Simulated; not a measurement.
# What other settings do to the phonons of Li2O (Fm-3m), part 3 of 3

Wanted: the effect of changed and faulty phonon settings on Li2O (Fm-3m).

DFT r2SCAN, scalar-relativistic, plane waves, PAW; PAW set soft_1.

So far, highest frequency on the path or at a solved wavevector (cm⁻¹): step 3 (the dispersion) 746; step 4 (test: SCF threshold 1e-05 eV) 746; step 5 (test: shifted k mesh) 746; step 6 (test: first element's mass doubled) 629.

**7. Test: a typed displacement of 0.0005 Å**

The change under test: a typed displacement of 0.0005 Å. A short step drowns in force noise and a long one picks up anharmonic terms. Against the base run the input also has finite displacements, to which this key belongs, in place of linear response, in a 2×2×2 supercell and no typed dielectric and Born tensors.

Input file input.yaml:

```yaml
crystal:
  lattice:
    - [0.0, 2.2853788618, 2.2853788618]
    - [2.2853788618, 0.0, 2.2853788618]
    - [2.2853788618, 2.2853788618, 0.0]
  atoms:
    - { symbol: Li, position: [0.25, 0.25, 0.25] }
    - { symbol: Li, position: [0.75, 0.75, 0.75] }
    - { symbol: O, position: [0.0, 0.0, 0.0] }
kpoints:
  mp_grid: { grid: [8, 8, 8] }
hamiltonian:
  xc: r2scan
  pseudopotentials: { kind: paw, paw: { folder: soft_1 } }
scf:
  occupations: { method: fixed }
output:
  eigenvalues: true
phonons:
  method: fd
  supercell: [2, 2, 2]
  temperatures: { t_max: 1000, t_step: 50 }
  qpath:
    path:
      - [[0.0, 0.0, 0.0], [0.5, 0.0, 0.5], [0.625, 0.25, 0.625]]
      - [[0.375, 0.375, 0.75], [0.0, 0.0, 0.0], [0.5, 0.5, 0.5], [0.5, 0.25, 0.75], [0.5, 0.0, 0.5]]
    npoints: 10
  amplitude: 0.0005
```

Started as:

```bash
$ dft run input.yaml --threads 4 --pin off --max-ram 10240MiB --backend cpu --events-out ev --progress --plain --runs-dir out
```

Numbers of over 12 decimals in the logs are rounded to 6 here.

The program printed:

```text
[...]
Crystal: 24 atoms, lattice volume = 190.983 Å³
Basis set: ecut = 500 eV, 4909 PW (Γ), exchange–correlation on 480×480×480 points (1000 copies of the dense FFT grid, shifted against one another)
Bands: 72, of which v1, the nominal top of the filled ones, is band 48 counted from 1 (47 counted from 0)
Symmetry: 384 space group operations
k-points: 8 of 64
[...]
SCF iter   1: F=—  HF=-7857.605056 eV  |F-HF|=—  |Δ(HF+E_count)|=         —  Δρ=1.00e-8  dr2=1.94e-13  dr2_τ=8.32e-15  ethr=1.00e-12  ⟨swp⟩=3.0  Hψ=1359  notcnv=0
[...]
SCF iter   2: F=-7857.605056 eV  HF=-7857.605056 eV  |F-HF|=1.82e-12  |Δ(HF+E_count)|=    0.00e0  Δρ=5.02e-9  dr2=2.22e-14  dr2_τ=6.51e-15  ethr=1.00e-12  ⟨swp⟩=3.0  Hψ=1248  notcnv=0
SCF 1 converged in 2 iterations: F = -7857.605056 eV  dr2 = 2.22e-14
[...]
SCF iter   2: F=-7857.605056 eV  HF=-7857.605056 eV  |F-HF|=3.64e-12  |Δ(HF+E_count)|=  2.73e-12  Δρ=3.07e-9  dr2=8.62e-15  dr2_τ=1.04e-15  ethr=1.00e-12  ⟨swp⟩=3.6  Hψ=1436  notcnv=0
SCF 2 converged in 2 iterations: F = -7857.605056 eV  dr2 = 8.62e-15
Crystal: 3 atoms, lattice volume = 23.873 Å³
Basis set: ecut = 500 eV, 609 PW (Γ), exchange–correlation on 96×96×96 points (64 copies of the dense FFT grid, shifted against one another)
Bands: 10, of which v1, the nominal top of the filled ones, is band 6 counted from 1 (5 counted from 0)
Symmetry: 48 space group operations
k-points: 59 of 512 (irreducible under 8 space group operations, time reversal used)
[...]
SCF iter   3: F=-982.200625 eV  HF=-982.200625 eV  |F-HF|=1.59e-12  |Δ(HF+E_count)|=  8.41e-12  Δρ=1.03e-7  dr2=1.19e-12  dr2_τ=1.93e-13  ethr=1.00e-12  ⟨swp⟩=1.0  Hψ=1416  notcnv=0
SCF 3 converged in 3 iterations: F = -982.200625 eV  dr2 = 1.19e-12
[...]
Symmetry: 8 space group operations
k-points: 13 of 64 (time reversal used)
[...]
SCF iter   7: F=-7857.605055 eV  HF=-7857.605055 eV  |F-HF|=0.00e0  |Δ(HF+E_count)|=  2.73e-12  Δρ=3.93e-9  dr2=2.19e-14  dr2_τ=1.41e-15  ethr=1.00e-12  ⟨swp⟩=3.2  Hψ=2254  notcnv=0
SCF 4 converged in 7 iterations: F = -7857.605055 eV  dr2 = 2.19e-14
[...]
Symmetry: 4 space group operations
k-points: 18 of 64 (time reversal used)
[...]
SCF iter   7: F=-7857.605055 eV  HF=-7857.605055 eV  |F-HF|=2.73e-12  |Δ(HF+E_count)|=  3.64e-12  Δρ=1.31e-8  dr2=2.47e-13  dr2_τ=2.64e-14  ethr=1.00e-12  ⟨swp⟩=2.0  Hψ=3794  notcnv=0
SCF 5 converged in 7 iterations: F = -7857.605055 eV  dr2 = 2.47e-13
[...]
SCF converged after 2 iterations
Free energy (F): -7857.605056 eV
[...]
Internal energy: -7857.605056 eV  (E = F + TS)
E sigma→0 (E₀):  -7857.605056 eV
Fermi energy:    2.691774 eV
[...]
--- Band table (eV; the first three rows and the last of 8) ---
  k-point 0: bands = [... 44 lower, 2.2346, 2.6918, 2.6918, 2.6918, 8.4641, 8.4641, 8.4641, 8.9168, ... 20 higher]
  k-point 1: bands = [... 44 lower, 2.2957, 2.2957, 2.6184, 2.6184, 9.0759, 9.0759, 9.0759, 9.3388, ... 20 higher]
  k-point 2: bands = [... 44 lower, 2.4510, 2.4510, 2.4510, 2.4510, 10.3718, 10.3718, 10.5101, 10.5101, ... 20 higher]
  k-point 7: bands = [... 44 lower, 2.2582, 2.2582, 2.2582, 2.2582, 10.4088, 10.4088, 10.4088, 10.4088, ... 20 higher]
--- Phonons: 2 displaced members + reference (amplitude 0.0005 Å, Σ member SCF iterations 14) ---
  symmetry images taken by strict's conditions (phonons.symmetry_images: auto; settled by no image being taken that strict refuses)
  ASR residual: 2.100e-4 → 0.000e0 eV/Å²; symmetrization residual: 3.797e-5 eV/Å²
  largest component of a force at the reference: 1.6e-17 eV/Å
  ASR residual per site (eV/Å²): 4.20e-5 4.20e-5 2.10e-4
  Γ frequencies (cm⁻¹): 0.00 0.00 0.00 461.03 461.03 461.03 547.03 547.03 547.03
[...]
ε∞ (high-frequency dielectric tensor):
        2.734574     0.000000    -0.000000
        0.000000     2.734574    -0.000000
        0.000000    -0.000000     2.734574
[...]
Born effective charges Z* (e; rows j = field, columns β = displacement):
    site 0:
         0.89851    0.00000    0.00000
        -0.00000    0.89851    0.00000
         0.00000   -0.00000    0.89851
    site 1:
         0.89851    0.00000    0.00000
        -0.00000    0.89851    0.00000
         0.00000   -0.00000    0.89851
    site 2:
        -1.79702   -0.00000   -0.00000
         0.00000   -1.79702   -0.00000
         0.00000    0.00000   -1.79702
  Z* charge neutrality: 5.037e-4 e pre-enforcement
[...]
optical modes at Γ without the LO–TO term, one row a degenerate level:
      ω (cm⁻¹)  modes    IR ((D/Å)²/amu)
        461.03      3            30.0729
        547.03      3             0.0000
  optical modes at Γ + LO–TO along q̂ = [1.0000, 0.0000, 0.0000]:
      ω (cm⁻¹)  modes    IR ((D/Å)²/amu)
        461.03      2            20.0486
        547.03      3             0.0000
        734.89      1            10.0243
  optical modes at Γ + LO–TO along q̂ = [0.0000, 1.0000, 0.0000]:
      ω (cm⁻¹)  modes    IR ((D/Å)²/amu)
        461.03      2            20.0486
        547.03      3             0.0000
        734.89      1            10.0243
  optical modes at Γ + LO–TO along q̂ = [0.0000, 0.0000, 1.0000]:
      ω (cm⁻¹)  modes    IR ((D/Å)²/amu)
        461.03      2            20.0486
        547.03      3             0.0000
        734.89      1            10.0243
[...]
```

The job ended after 90 s (4 threads of Arm Neoverse V1, shared host; peak memory 7 GiB).

Numbers from this step:

```yaml
atoms_in_the_supercell: 24
sum_rule_residual_before_enforcement: 2.10e-4 eV/Å²
miss_of_the_charge_sum_rule: 5.04e-4 e
highest_frequency_on_the_path_or_at_a_solved_wavevector: 745.6 cm⁻¹
mean_frequency: 445.9 cm⁻¹
highest_optical_mode_at_the_zone_centre_no_lo_to_term: 547.0 cm⁻¹
lowest_optical_zone_centre_mode: 461.0 cm⁻¹
top_of_the_zone_centre_spectrum_with_the_field: 734.9 cm⁻¹
```

Without the LO-TO term. Patterns of degenerate modes are one choice out of their space. The modes at Γ (shares of kinetic energy by element, %):

```csv
mode,frequency (cm⁻¹),symmetry,Li %,O %
1,0.0,acoustic,46,54
2,0.0,acoustic,46,54
3,0.0,acoustic,46,54
4,461.0,T1u,54,46
5,461.0,T1u,54,46
6,461.0,T1u,54,46
7,547.0,T2g,100,0
8,547.0,T2g,100,0
9,547.0,T2g,100,0
```

With finite displacements and a typed displacement of 0.0005 Å in place of linear response, the modes at Γ move by less than 0.1 cm⁻¹.

**8. Outcome**

```json
{"highest optical mode at the zone centre (no LO-TO term), base": "547 cm⁻¹", "lowest optical zone-centre mode, base": "461 cm⁻¹", "highest optical mode at the zone centre (no LO-TO term), SCF threshold 1e-05 eV": "547 cm⁻¹", "lowest optical zone-centre mode, SCF threshold 1e-05 eV": "461 cm⁻¹", "highest optical mode at the zone centre (no LO-TO term), shifted k mesh": "547 cm⁻¹", "lowest optical zone-centre mode, shifted k mesh": "461 cm⁻¹", "highest optical mode at the zone centre (no LO-TO term), first element's mass doubled": "395 cm⁻¹", "lowest optical zone-centre mode, first element's mass doubled": "387 cm⁻¹", "highest optical mode at the zone centre (no LO-TO term), a typed displacement of 0.0005 Å": "547 cm⁻¹", "lowest optical zone-centre mode, a typed displacement of 0.0005 Å": "461 cm⁻¹"}
```

**Reading.** With SCF threshold 1e-05 eV the modes at Γ move by less than 0.1 cm⁻¹. The program converged the ground state far past the typed threshold, as a response run does, so the frequencies hardly move; the sum-rule residuals can still show it. With shifted k mesh the modes at Γ move by less than 0.1 cm⁻¹. With first element's mass doubled the lowest optical mode at Γ goes from 461.0 to 386.8 cm⁻¹ and the highest from 547.0 to 394.5 cm⁻¹. With finite displacements and a typed displacement of 0.0005 Å in place of linear response, the modes at Γ move by less than 0.1 cm⁻¹. The program warns that the interpolation holds no quadrupole term, so branches close to Γ can be off in this crystal. These are harmonic frequencies at zero temperature: anharmonic shifts, linewidths and thermal expansion are left out.

[Logs are printed without paths, hosts, clocks, repeated set-up lines and the standing remarks that a program may print on its own settings, such as how far it seeks lower states.]

[Hosts, paths, dates, database ids (printed as entryN), source tags and the programs' standing remarks are cut or masked in the printed files.]
